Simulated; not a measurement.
# From r2SCAN to G0W0: PbO (Massicot)

Aim: the quasiparticle gap of PbO (Massicot), starting from r2SCAN.

Main program and level: unnamed code; r2SCAN, then G0W0 on it, plane waves, PAW.

**What was measured.**

- Gap 2.5 eV: literature experimental band gap; bulk crystal (literature value for beta-PbO) (quoted in “X-ray spectroscopic study of amorphous and polycrystalline PbO films, α-PbO, and β-PbO for direct conversion imaging”, 2017, pmc:5640621).

Report form: the programs' logs are mostly left out.

## 1. The structure

Symmetry: Pbcm, No. 57, orthorhombic system. Conventional cell: a = 5.893 Å, b = 5.490 Å, c = 4.753 Å, α = 90.00°, β = 90.00°, γ = 90.00°. Pb has 4 O at 2.22 to 2.48 Å nearest. Nearest to O lie 4 Pb at 2.22 to 2.48 Å. Farther neighbours and most contacts between anions are not listed.

The cell and positions come from the Crystallography Open Database and are kept as given unless a step says otherwise. Spin-orbit coupling is left out unless a step names it.

## 2. The r2SCAN band structure

The cheap functional maps the bands first; the places of the edges decide which points the dearer methods must see.

This step: DFT, r2SCAN, plane waves, PAW; PAW set soft_1.

input.yaml reads:

```yaml
crystal:
  lattice:
    - [5.8931, 0.0, 0.0]
    - [0.0, 5.4904, 0.0]
    - [0.0, 0.0, 4.7528]
  atoms:
    - { symbol: Pb, position: [0.2297, 0.9884, 0.25] }
    - { symbol: Pb, position: [0.7703, 0.0116, 0.75] }
    - { symbol: Pb, position: [0.2297, 0.5116, 0.75] }
    - { symbol: Pb, position: [0.7703, 0.4884, 0.25] }
    - { symbol: O, position: [0.8653, 0.0917, 0.25] }
    - { symbol: O, position: [0.1347, 0.9083, 0.75] }
    - { symbol: O, position: [0.8653, 0.4083, 0.75] }
    - { symbol: O, position: [0.1347, 0.5917, 0.25] }
kpoints:
  mp_grid: { grid: [4, 4, 6] }
  band_path:
    path:
      - [[0.0, 0.0, 0.0], [0.5, 0.0, 0.0], [0.5, 0.5, 0.0], [0.0, 0.5, 0.0], [0.0, 0.0, 0.0], [0.0, 0.0, 0.5], [0.5, 0.0, 0.5], [0.5, 0.5, 0.5], [0.0, 0.5, 0.5], [0.0, 0.0, 0.5]]
      - [[0.5, 0.0, 0.0], [0.5, 0.0, 0.5]]
      - [[0.0, 0.5, 0.0], [0.0, 0.5, 0.5]]
      - [[0.5, 0.5, 0.0], [0.5, 0.5, 0.5]]
    npoints: 10
hamiltonian:
  xc: r2scan
  pseudopotentials: { kind: paw, paw: { folder: soft_1 } }
scf:
  occupations: { method: fermi_dirac, width: 0.02 }
  n_extra_bands: 6
output:
  eigenvalues: true
  forces: true
  stress: true
  write_density: true
  write_potential: true
  elf: true
  volumetric_format: npy
```

On the command line:

```sh
dft run input.yaml --threads 2 --pin off --max-ram 92160MiB --backend cuda --events-out ev --progress --plain --runs-dir out --devices 1 --max-vram 13GiB
```

Run time: 15 s. Hardware: 1 × NVIDIA H100 80GB HBM3 (shared by 6 runs) with 2 threads of AMD EPYC 7R13 (Zen 3), shared host; peak memory 1.3 GiB; 12 s of CPU time.

Numbers from this step:

- pressure: 1.297 GPa
- filled bands: 40
- gap: 2.510 eV
- valence top at: Γ
- conduction bottom at: k = (0.500, 0.500, 0.350)
- least direct gap: 2.798 eV

The gap is indirect, with the least direct gap 0.29 eV higher.

The electronic bands at the labelled points (eV, zero at the top of the highest nominally filled band):

```
    point  band 37  band 38  band 39  band 40  band 41  band 42  band 43  band 44
        Γ    -1.31    -1.27    -0.38     0.00     3.78     4.37     5.02     5.85
  halfway    -1.33    -1.06    -0.20    -0.10     3.09     4.45     4.53     6.05
        X    -1.35    -0.62    -0.49    -0.03     3.28     3.60     4.13     5.48
  halfway    -1.39    -0.72    -0.45    -0.11     3.06     3.65     4.29     5.46
        S    -0.63    -0.63    -0.51    -0.51     3.64     3.64     4.58     4.58
  halfway    -0.88    -0.88    -0.24    -0.24     4.11     4.11     4.89     4.89
        Y    -0.99    -0.99    -0.20    -0.20     4.63     4.63     5.45     5.45
  halfway    -1.43    -1.09    -0.21    -0.06     4.13     4.63     5.13     5.15
        Γ    -1.31    -1.27    -0.38     0.00     3.78     4.37     5.02     5.85
  halfway    -1.26    -0.79    -0.61    -0.02     3.95     4.79     4.84     5.54
        Z    -0.86    -0.86    -0.27    -0.27     4.60     4.60     5.41     5.41
  halfway    -0.81    -0.81    -0.22    -0.22     4.00     4.00     4.51     4.51
        U    -0.52    -0.52    -0.39    -0.39     3.67     3.67     4.13     4.13
  halfway    -0.50    -0.50    -0.45    -0.45     3.06     3.06     3.46     3.46
        R    -0.54    -0.54    -0.54    -0.54     2.91     2.91     2.91     2.91
  halfway    -0.69    -0.69    -0.69    -0.69     3.36     3.36     3.36     3.36
        T    -0.78    -0.78    -0.78    -0.78     3.86     3.86     3.86     3.86
  halfway    -0.85    -0.85    -0.47    -0.47     4.05     4.05     4.63     4.63
        Z    -0.86    -0.86    -0.27    -0.27     4.60     4.60     5.41     5.41
jump to X    -1.35    -0.62    -0.49    -0.03     3.28     3.60     4.13     5.48
  halfway    -0.59    -0.53    -0.51    -0.25     3.61     3.74     3.97     5.03
        U    -0.52    -0.52    -0.39    -0.39     3.67     3.67     4.13     4.13
jump to Y    -0.99    -0.99    -0.20    -0.20     4.63     4.63     5.45     5.45
  halfway    -0.88    -0.88    -0.38    -0.38     4.02     4.02     4.54     4.54
        T    -0.78    -0.78    -0.78    -0.78     3.86     3.86     3.86     3.86
jump to S    -0.63    -0.63    -0.51    -0.51     3.64     3.64     4.58     4.58
```

ELF in the ab plane at fractional z = 0.250, with atoms of Pb and O within 0.2 Å of it. It is the smooth field of the valence electrons, not physical close to the nuclei.

Ten even steps from '_' (0.01) to '@' (0.82), each cell a mean:
```
::--::____--**##==____--##@@%%**
..::==----++****::______..----..
..::::::------::____....________
**%%%%**--..______--****==--....
%%@@%%@@%%--____--##******++::--
@@##==%%@@++____******==::------
##@@@@@@%%==__..****++..____--::
==%%@@%%**..__..****++..__..--::
..::--::..______==****==------..
________....____..--------::::::
--..::==++**++::____..::==##%%##
**::==++****##**..__..++@@@@%%@@
**::==::--++**##--__::##@@**++@@
==--::____::**##==__..**@@@@@@@@
```
Columns run along a (5.9 Å), rows up along b (5.5 Å). Atoms in or near the plane, at fractional coordinates: Pb at (0.23, 0.99), Pb at (0.77, 0.49), O at (0.87, 0.09), O at (0.13, 0.59).

Electrostatic potential energy in the ab plane at fractional z = 0.250, with atoms of Pb and O within 0.2 Å of it. With pseudopotentials it is smooth inside the atoms' cores, unlike the true potential.

Values in eV, 14 rows by 16 columns, each cell a mean:
```
  6 -16 -31 -26 -27 -31 -11   8  12  13  14  14  13   9   8  11
  9  -3 -24 -32 -31 -21   0   9  12  13  13  14  14  14  13  12
 11   8   1  -6  -6   2   8  11  12  12  12  12  12  12  12  12
 12   8   3   6   9  10  11  12  12  12  10   9   8   8  10  12
  6 -19 -27 -15   8  13  13  13  12  10   5  -6 -13  -8   2   9
 -3 -29 -33 -25   4  14  14  13  11   6 -12 -30 -32 -31 -18   4
  4 -18 -25 -12  10  14  14  13  10   2 -25 -29 -24 -28 -29  -3
  9  10   7  12  14  14  13  13  10   2 -24 -30 -25 -29 -29  -2
 11  13  13  14  14  13  13  12  11   6 -10 -28 -32 -30 -15   4
 12  13  12  12  12  12  12  12  12  10   5  -2  -7  -4   5  10
 12  11   9   8   8  10  11  12  12  12  11  10   8   4   4  11
 10   7  -3 -12 -11   0   8  11  12  13  13  12  -1 -24 -26  -8
  6  -5 -27 -32 -32 -24  -1   9  12  13  14  12 -10 -31 -33 -20
  5 -17 -31 -25 -26 -31 -12   8  12  13  14  14   2 -21 -24  -7
```
Columns run along a (5.9 Å; values clipped at the 3rd and 97th percentile), rows up along b (5.5 Å). Atoms in or near the plane, at fractional coordinates: Pb at (0.23, 0.99), Pb at (0.77, 0.49), O at (0.87, 0.09), O at (0.13, 0.59).

## 3. One-shot GW

Now the one-shot GW correction: screening in the RPA, then the self-energy of the levels asked for. This step takes PAW set soft_1 files.

This step: G0W0 on r2SCAN, plane waves, PAW; PAW set soft_1.

input.yaml, the sections that differ from step 2:

```yaml
kpoints:
  mp_grid: { grid: [4, 4, 4] }
scf:
  occupations: { method: fixed }
gw:
  n_empty_bands: 987
  ecut_chi: 200.0
  qp_bands: [v2, c2]
  qp_kpoints: band_edges
  screening: { model: contour_deformation }
# crystal, hamiltonian: as in step 2
# output: removed
```

Run time: 4.2 min. Hardware: 1 × NVIDIA H100 80GB HBM3 (shared by 6 runs) with 2 threads; peak memory 6.5 GiB.

Numbers from this step:

```yaml
bands_summed: 1027
rpa_eps_infinity_on_this_mesh_eigenvalues: 5.274, 5.465, 5.728
plane_waves_in_the_screening_matrix: 983
q_points_in_the_mesh: 64
g0w0_gap_on_the_mesh: 3.326 eV
k_of_the_valence_top: 0, 0, 0
k_of_the_conduction_bottom: -0.5, -0.5, 0.25
starting_gap_on_the_mesh: 2.805 eV
z_at_the_valence_top: 0.7481
z_at_the_conduction_bottom: 0.8120
least_direct_g0w0_gap_on_the_computed_points: 3.655 eV
```

The gap on the mesh goes from 2.80 eV to 3.33 eV, a correction of +0.52 eV. Between the two edge states, bare exchange in place of the xc potential would open the gap by 6.49 eV, and correlation takes back 5.97 eV. The start differs from the 2.51 eV found before because this mesh misses an edge.

Limits: finite bands, cutoff and mesh; no spin-orbit coupling. v1 is the top filled band, c1 the lowest empty one. The levels before and after the correction (eV, zero at the valence-band top of each column):

```
           conduction bottom  valence top
Kohn-Sham               2.80         0.00
     G0W0               3.33         0.00
```

```
                            level  occupation  energy (eV)
Kohn-Sham                    Γ v2           2       -0.381
Kohn-Sham                    Γ v1           2        0.000
Kohn-Sham                    Γ c1           0        3.785
Kohn-Sham                    Γ c2           0        4.373
Kohn-Sham  (-0.5 -0.5 0.25) v2-v1           2       -0.424
Kohn-Sham  (-0.5 -0.5 0.25) c1-c2           0        2.805
     G0W0                    Γ v2           2       -0.418
     G0W0                    Γ v1           2        0.000
     G0W0                    Γ c1           0        4.396
     G0W0                    Γ c2           0        5.101
     G0W0  (-0.5 -0.5 0.25) v2-v1           2       -0.453
     G0W0  (-0.5 -0.5 0.25) c1-c2           0        3.326
```

Mean over the mesh in bins of 0.25 1/Å. The static inverse dielectric function, diagonal by length of q+G:

```
length of q+G (Å⁻¹)  static inverse dielectric function, diagonal
               0.29                                         0.207
               0.49                                         0.242
               1.01                                         0.382
               1.26                                         0.454
               1.50                                         0.521
               2.00                                         0.640
               2.25                                         0.694
               2.50                                         0.742
               3.00                                         0.819
               3.25                                         0.847
               3.50                                         0.869
               4.00                                         0.904
               4.25                                         0.918
               4.50                                         0.929
               5.00                                         0.947
               5.25                                         0.955
               5.50                                         0.961
               6.00                                         0.972
               6.25                                         0.976
               6.50                                         0.980
               7.00                                         0.986
               7.19                                         0.987
```

The parts of the quasiparticle energy at the two band edges (eV; QP = start + Σx + Σc − Vxc):

```
 run               edge  start      Σx     Σc     Vxc     Z     QP
G0W0        valence top   8.16  -22.88   2.78  -19.74  0.75   7.80
G0W0  conduction bottom  10.97   -9.09  -3.19  -12.44  0.81  11.13
```

## 4. What spin-orbit coupling does to the gap

Spin-orbit coupling can split or shift the edges; a non-collinear run measures by how much.

This step: DFT, r2SCAN with spin-orbit coupling, plane waves, PAW; PAW set soft_1.

Edit input.yaml of step 3 so:

```diff
@@ -15,13 +15,27 @@
 kpoints:
-  mp_grid: { grid: [4, 4, 4] }
+  mp_grid: { grid: [4, 4, 6] }
+  band_path:
+    path:
+      - [0.0, 0.0, 0.0]
+      - [0.5, 0.0, 0.0]
+      - [0.5, 0.5, 0.0]
+      - [0.0, 0.5, 0.0]
+      - [0.0, 0.0, 0.5]
+      - [0.5, 0.0, 0.5]
+      - [0.5, 0.5, 0.5]
+      - [0.0, 0.5, 0.5]
+      - [0.5, 0.5, 0.35]
+    npoints: 1
 hamiltonian:
   xc: r2scan
-  pseudopotentials: { kind: paw, paw: { folder: soft_1 } }
+  pseudopotentials: { kind: paw_fr, paw: { folder: soft_1 } }
 scf:
   occupations: { method: fixed }
-gw:
-  n_empty_bands: 987
-  ecut_chi: 200.0
-  qp_bands: [v2, c2]
-  qp_kpoints: band_edges
-  screening: { model: contour_deformation }
+  n_extra_bands: 12
+magnetization:
+  noncollinear: true
+  spin_orbit: true
+output:
+  eigenvalues: true
+  forces: true
+  stress: true
```

Wall time 19 s (1 × NVIDIA H100 80GB HBM3 (shared by 6 runs) with 2 threads); peak memory 1.3 GiB.

Numbers from this step:

| Quantity | Value |
| --- | --- |
| pressure | 1.027 GPa |
| gap | 2.386 eV |
| valence top at | Γ |
| conduction bottom at | k = (-0.500, -0.500, 0.333) |
| least direct gap | 2.675 eV |

The gap stands −0.12 eV against r2SCAN.

With spin-orbit coupling the r2SCAN gap goes from 2.510 eV to 2.386 eV, a change of −0.124 eV, read at the same corners and edge points and on the mesh. Added to the G0W0 gap, 3.326 eV, it gives 3.202 eV.

## 5. Summary of results

- r2SCAN gap: 2.51 eV, indirect
- G0W0 gap on the mesh: 3.33 eV, from k = Γ to k = (-0.500, -0.500, 0.250)
- with the spin-orbit change: 3.20 eV
- GW settings: 4×4×4 mesh, 987 empty bands, screening to 200 eV, PAW set soft_1 files
- known limits: not at the basis limit

In words: The starting gap on the GW mesh lies 0.29 eV above that of the first step, which used other files or more points, so the gap over the zone is lower by roughly that much. The correction moves the gap on the mesh from 2.80 eV to 3.33 eV (+0.52 eV): the valence edge shifts by −0.36 eV and the conduction edge by +0.16 eV on the run's own scale. Z is 0.75 and 0.81 at the edges, as usual for well-defined quasiparticles. The GW step took 4.2 min, about 17 times the 15 s of the r2SCAN step. The run is at finite bands, cutoff and mesh; with a second rung (499 bands and 120 eV gave 3.18 eV, 1027 bands and 200 eV 3.33 eV), a line in one over the bands estimates the limit at 3.46 eV on this mesh. Against experiment, by G0W0@r2SCAN with the spin-orbit change: the gap of 3.20 eV lies +0.70 eV from the measured 2.5 eV (kind not stated, quoted 2017). The step to the limit would move the fundamental gap by +0.14 eV. The calculation has static nuclei and no excitons; a measured gap holds zero-point and thermal motion, which mostly lowers it. A miss this large is more than these effects usually give: tightly bound excitons can cover part of it, absorption edges can read low, one-shot GW can overshoot, and the runs shown don't tell these apart.

[Paths, hosts, dates, memory and timing lines, banners, echoed tables and standing remarks are left out of the program output.]

[Logs are printed without paths, hosts, clocks, repeated set-up lines and the standing remarks that a program may print on its own settings, such as how far it seeks lower states.]

[Runs of the session that timed out or met a known fault of the program may be left out.]

[Cells called generated may have been cut or substituted from an entry of the Crystallography Open Database or the Materials Project.]

[Hosts, paths, dates, database ids (printed as entryN), source tags and the programs' standing remarks are cut or masked in the printed files.]
